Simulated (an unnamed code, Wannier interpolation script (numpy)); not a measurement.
# TaC: Hall response under strain, part 2 of 2

Aim: follow the Hall conductivities of TaC as the cell is strained.

unnamed code; PBEsol, plane waves, spinors with spin–orbit coupling; Wannier interpolation.

So far, spin Hall conductivity: step 4 (Berry-phase sums) -260; step 7 (interpolation on dense meshes) -250.

The database entry behind the starting cell differs from later determinations by our own check (0.1 to 0.3 % short, probably kX units), so it need not match the best structure at ambient conditions.

**8. The state with spin–orbit coupling, the unnamed code**

Level of this step: PBEsol plane-wave DFT on spinors with spin-orbit coupling, PAW potentials (unnamed code).

The cell is changed (axial strain -0.040, counted from the unstrained cell), and the chain is run anew.

The cell differs from the one that the last finished run ended in (a 3.080 → 3.115 Å, b 3.080 → 3.115 Å, c 3.080 → 3.209 Å, α 60.0 → 59.0°, β 60.0 → 59.0°, γ 60.0 → 62.0°).

Contents of input.yaml:

```yaml
crystal:
  lattice:
    - [0.0, 2.26883987, 2.13408]
    - [2.26883987, 0.0, 2.13408]
    - [2.26883987, 2.26883987, 0.0]
  atoms:
    - { symbol: Ta, position: [0.0, 0.0, 0.0] }
    - { symbol: C, position: [0.5, 0.5, 0.5] }
kpoints:
  mp_grid: { grid: [8, 8, 8] }
  band_path:
    path:
      - [0.0, 0.0, 0.0]
      - [0.0, 0.5, 0.5]
      - [0.25, 0.75, 0.5]
      - [0.0, 0.5, 0.0]
      - [0.0, 0.0, 0.0]
      - [0.5, 0.5, 0.0]
    npoints: 15
scf:
  occupations: { method: fermi_dirac, width: 0.05 }
  n_extra_bands: 19
  max_iter: 120
hamiltonian:
  xc: pbesol
magnetization:
  noncollinear: true
  spin_orbit: true
output:
  write_bands: true
  eigenvalues: true
checkpoint:
  write: ck
```

Command:

```console
$ dft run input.yaml --threads 4 --pin off --max-ram 9216MiB --backend cpu --events-out ev --progress --plain --runs-dir out
```

Numbers of over 12 decimals in the logs are rounded to 6 here.

Output:

```text
[...]
Crystal: 2 atoms, lattice volume = 21.971 Å³
Basis set: ecut = 420 eV, 427 PW (Γ)
Bands: 36, of which v1, the nominal top of the filled ones, is band 17 counted from 1 (16 counted from 0)
Symmetry: 16 space group operations + 16 with time reversal
[...]
k-points: 59 of 512
Projection manifold: j_resolved (fully-relativistic pseudo-atomic orbitals)
[...]
k-point 0: bands = [... 13 lower, 18.4617, 19.1513, 19.1513, 19.3333, 19.3333, 19.4772, 19.4772, 19.8164, ... 15 higher]
  k-point 1: bands = [... 13 lower, 17.2923, 17.7016, 17.7016, 19.2087, 19.2087, 19.4808, 19.4808, 20.3620, ... 15 higher]
  k-point 2: bands = [... 13 lower, 15.7136, 15.9979, 15.9979, 20.3757, 20.3757, 20.4732, 20.4732, 21.1036, ... 15 higher]
  k-point 58: bands = [... 13 lower, 15.7327, 17.8531, 17.8531, 18.2362, 18.2362, 22.6985, 22.6985, 23.9047, ... 15 higher]
[key lines of the parts left out:]
SCF converged after 7 iterations
Magnetization: |M| = 0.0000 μB,  M = (+0.0000, +0.0000, +0.0000) μB
Free energy (F): -10076.522538 eV
Fermi energy:    20.007883 eV
```

Wall time 2.7 s (4 threads of Intel Xeon Platinum 8488C (Sapphire Rapids), shared host); peak memory 0.5 GiB.

This step gave:

| Item | Value |
| --- | --- |
| Fermi energy | 20.01 eV |

The run, held to time reversal, converged; its Fermi energy lies at 20.01 eV on this program's zero.

**9. Wannier functions**

The Wannier step is made anew for this run.

Trial orbitals: Ta 6s, Ta 6p, Ta 5d, C 2s and C 2p (26 spinor functions). The windows are counted from the Fermi energy of the run before: outer to 48.0 eV above it, frozen to 3.0 eV.

input.yaml, the sections that differ from step 8:

```yaml
kpoints:
  mp_grid: { grid: [8, 8, 8] }
checkpoint:
  read: ck
output:
  wannier:
    kmesh: [5, 5, 5]
    projections:
      - { species: Ta, l: s, shell: 6 }
      - { species: Ta, l: p, shell: 6 }
      - { species: Ta, l: d, shell: 5 }
      - { species: C, l: s, shell: 2 }
      - { species: C, l: p, shell: 2 }
    seedname: w
    disentanglement: { window: [5.04, 68.01], frozen_window: [5.04, 23.01] }
# crystal, scf, hamiltonian, magnetization: as in step 8
```

Output:

```text
[...]
Crystal: 2 atoms, lattice volume = 21.971 Å³
Basis set: ecut = 420 eV, 427 PW (Γ)
Bands: 36, of which v1, the nominal top of the filled ones, is band 17 counted from 1 (16 counted from 0)
Symmetry: 16 space group operations + 16 with time reversal
[...]
k-points: 59 of 512
Projection manifold: j_resolved (fully-relativistic pseudo-atomic orbitals)
[...]
k-point 0: bands = [... 13 lower, 18.4617, 19.1513, 19.1513, 19.3333, 19.3333, 19.4772, 19.4772, 19.8164, ... 15 higher]
  k-point 1: bands = [... 13 lower, 17.2923, 17.7016, 17.7016, 19.2087, 19.2087, 19.4808, 19.4808, 20.3620, ... 15 higher]
  k-point 2: bands = [... 13 lower, 15.7136, 15.9979, 15.9979, 20.3757, 20.3757, 20.4733, 20.4733, 21.1036, ... 15 higher]
  k-point 58: bands = [... 13 lower, 15.7327, 17.8531, 17.8531, 18.2362, 18.2362, 22.6986, 22.6986, 23.9047, ... 15 higher]
[key lines of the parts left out:]
SCF converged after 2 iterations
Magnetization: |M| = 0.0000 μB,  M = (+0.0000, +0.0000, +0.0000) μB
Free energy (F): -10076.522538 eV
Fermi energy:    20.007888 eV
```

Wall time 10 s (4 threads); peak memory 0.77 GiB; 25 s of CPU time.

The run wrote the overlaps, projections and energies for the next step.

**10. Interpolation on dense meshes**

The script again builds its own model from the overlaps and sums it.

Contents of berry.in:

```
seed = w
model = projections
fermi_energy = 20.00788
temperature = 300
threads = 4
electrons = 9
meshes = 25 25 25  55 55 55  80 80 80
reduce_mesh = true
outer_window = 5.04 67.09
frozen_window = 5.04 23.01
subspace_iterations = 15
spread_steps = 150
start = atomic
broadening = 0.2
bands_file = bands.tsv
path = 0 0 0  0 0.5 0.5  0.25 0.75 0.5  -0 0.5 -0  0 0 0  0.5 0.5 0
check_window = 1.5
```

Command:

```console
$ python berry.py berry.in
```

Output:

```text
Wannier interpolation of Berry-phase quantities

 bands 70, functions 26, k-points 125 (5 5 5), neighbours 12
 states in the outer window: 54 to 60; frozen: 10 to 18
 subspace: Omega_I = 19.0154 A^2 after 15 iterations; least singular value of the projections 6.15e-02; spread descent 19 steps; share on the trial orbitals 0.9877
 total spread 31.6804 A^2
   n      centre (A)                     spread (A^2)
   1    0.0000    0.0000    0.0000     1.7543
   2    0.0000    0.0000    0.0000     1.7543
   3    0.0000    0.0000    0.0000     1.8848
   4    0.0000    0.0000    0.0000     1.8848
   5    0.0000    0.0000    0.0000     1.8763
   6    0.0000    0.0000    0.0000     1.8763
[...]
sums are averaged over 32 operations of the point group (16 with time reversal)
 Fermi level of the model for 9 electrons at 300 K: 19.9959 eV (-12 meV from the typed one)

 bands on the path within 1.5 eV of the Fermi level: miss against the run's own, r.m.s. 29.9 meV, largest 101 meV (400 levels)
 model ready after 11 s

 anomalous Hall conductivity at the Fermi level (S/cm)
   mesh            T = 0: yz          zx          xy    |  T: yz          zx          xy       seconds   points summed
   25   25   25          0.0         0.0         0.0  |         0.0         0.0         0.0       5.4     15625
   55   55   55          0.0         0.0         0.0  |         0.0         0.0         0.0       5.3     15750
   80   80   80          0.0         0.0         0.0  |         0.0         0.0         0.0      14.0     43625
 mesh 25 25 25: spin Hall z:xy x:yz y:zx    -299.7    -234.4    -236.7; orbital    1952.3    2475.3    2201.3; Nernst   0.000   0.000   0.000
 mesh 55 55 55: spin Hall z:xy x:yz y:zx    -300.1    -229.8    -221.6; orbital    1952.8    2478.2    2196.2; Nernst   0.000   0.000   0.000
 mesh 80 80 80: spin Hall z:xy x:yz y:zx    -303.6    -232.6    -233.0; orbital    1951.6    2478.1    2198.6; Nernst   0.000   0.000   0.000
 largest part removed by the averaging on the shifted mesh 25 25 25 (noise of model and mesh): ahc 0, shc 8, ohc 98

 at the Fermi level, T = 300 K: states below 9.001, density of states 0.635 /eV a cell
[...]
plasma energies xx yy zz (eV):    8.035    8.035    8.529
[...]
spin Hall conductivity ((hbar/e) S/cm); rows current, columns field
   x         0.0        0.0        0.0
             0.0        0.0     -232.6
             0.0      233.0        0.0
   y         0.0        0.0      232.6
             0.0        0.0        0.0
          -233.0        0.0        0.0
   z         0.0     -303.6        0.0
           303.6        0.0        0.0
             0.0        0.0        0.0
 orbital (atom-centred) Hall conductivity ((hbar/e) S/cm); rows current, columns field
   x         0.0        0.0        0.0
             0.0        0.0     2478.1
             0.0    -2198.6        0.0
   y         0.0        0.0    -2478.1
             0.0        0.0        0.0
          2198.6        0.0        0.0
   z         0.0     1951.6        0.0
         -1951.6        0.0        0.0
             0.0        0.0        0.0
[...]
done after 36 s
```

The job ended after 36 s (4 threads; peak memory 0.59 GiB).

The model follows the run's bands within 1.5 eV of the Fermi energy to 30 meV r.m.s. and 101 meV at worst, inside the 50 and 400 meV that were set as limits.

On the meshes from coarse to fine the spin Hall component z:xy at 300 K reads -300, -300 and -304 (hbar/e) S/cm. The last step changes it by about 1 %, so at the Fermi energy the sum has settled for this model.

**11. Trends**

| run | spin Hall conductivity ((hbar/e) S/cm) | miss along the path near the Fermi energy, r.m.s. (eV) | core-minutes |
| --- | --- | --- | --- |
| unstrained | -260 | 0.0224 | 2.8 |
| volume strain -0.060 | -250 | 0.0235 | 2.6 |
| axial strain -0.040 | -304 | 0.0299 | 3.3 |

The runs together, line z:xy. Spin Hall conductivity, z:xy against shift of the Fermi energy, zero at the neutral filling; values in (hbar/e) S/cm:

| shift of the Fermi energy (eV) | unstrained | volume strain -0.060 | axial strain -0.040 |
| --- | --- | --- | --- |
| -1.50 | -456 | -444 | -244 |
| -1.40 | -376 | -370 | -229 |
| -1.30 | -340 | -309 | -221 |
| -1.20 | -299 | -270 | -219 |
| -1.10 | -264 | -269 | -230 |
| -1.00 | -274 | -312 | -278 |
| -0.90 | -328 | -363 | -386 |
| -0.80 | -365 | -350 | -501 |
| -0.65 | -328 | -306 | -520 |
| -0.55 | -298 | -280 | -451 |
| -0.45 | -279 | -268 | -373 |
| -0.35 | -272 | -264 | -344 |
| -0.25 | -267 | -258 | -332 |
| -0.15 | -262 | -252 | -318 |
| -0.05 | -260 | -250 | -309 |
| 0.00 | -260 | -250 | -304 |
| 0.05 | -258 | -246 | -299 |
| 0.15 | -259 | -246 | -297 |
| 0.25 | -262 | -249 | -296 |
| 0.35 | -267 | -252 | -293 |
| 0.45 | -274 | -258 | -270 |
| 0.55 | -282 | -266 | -299 |
| 0.65 | -294 | -273 | -323 |
| 0.80 | -316 | -293 | -366 |
| 0.90 | -328 | -310 | -387 |
| 1.00 | -363 | -323 | -398 |
| 1.10 | -360 | -362 | -398 |
| 1.20 | -385 | -351 | -373 |
| 1.30 | -372 | -382 | -306 |
| 1.40 | -385 | -364 | -297 |
| 1.50 | -352 | -399 | -264 |

The three components z:xy, x:yz and y:zx, in (ħ/e) S/cm:

| run | z:xy | x:yz | y:zx |
| --- | --- | --- | --- |
| unstrained | -260 | -260 | -260 |
| volume strain -0.060 | -250 | -250 | -250 |
| axial strain -0.040 | -304 | -233 | -233 |

**12. Outcome**

- spin Hall conductivity z:xy, unstrained: -260 (hbar/e) S/cm
- spin Hall conductivity z:xy, volume strain -0.060: -250 (hbar/e) S/cm
- spin Hall conductivity z:xy, axial strain -0.040: -304 (hbar/e) S/cm

The component that moves most, z:xy, spans -304 to -250 (ħ/e) S/cm over the 3 runs whose values stand. Atoms moved with the cell and were not relaxed. The key l_leaves_out is set in some of the runs alone, so the orbital Hall values in their logs rest on different operators. Axial strain changes the main axis by the stated share at fixed volume. Only the intrinsic part is computed; wherever there are carriers, scattering adds side-jump and skew parts of either sign.

[Logs and program files are shortened in this print: banners, set-up blocks, solver, clock and traceback lines can be left out without a mark of their own.]

[Logs are printed without paths, hosts, clocks, repeated set-up lines and the standing remarks that a program may print on its own settings, such as how far it seeks lower states.]

[Hosts, paths, dates, database ids (printed as entryN), source tags and the programs' standing remarks are cut or masked in the printed files.]

[Where a cell is said to come from a database of computed structures, the database is the Materials Project.]

[Lattice constants of own cells that a recipe calls measured were typed without a cited source.]
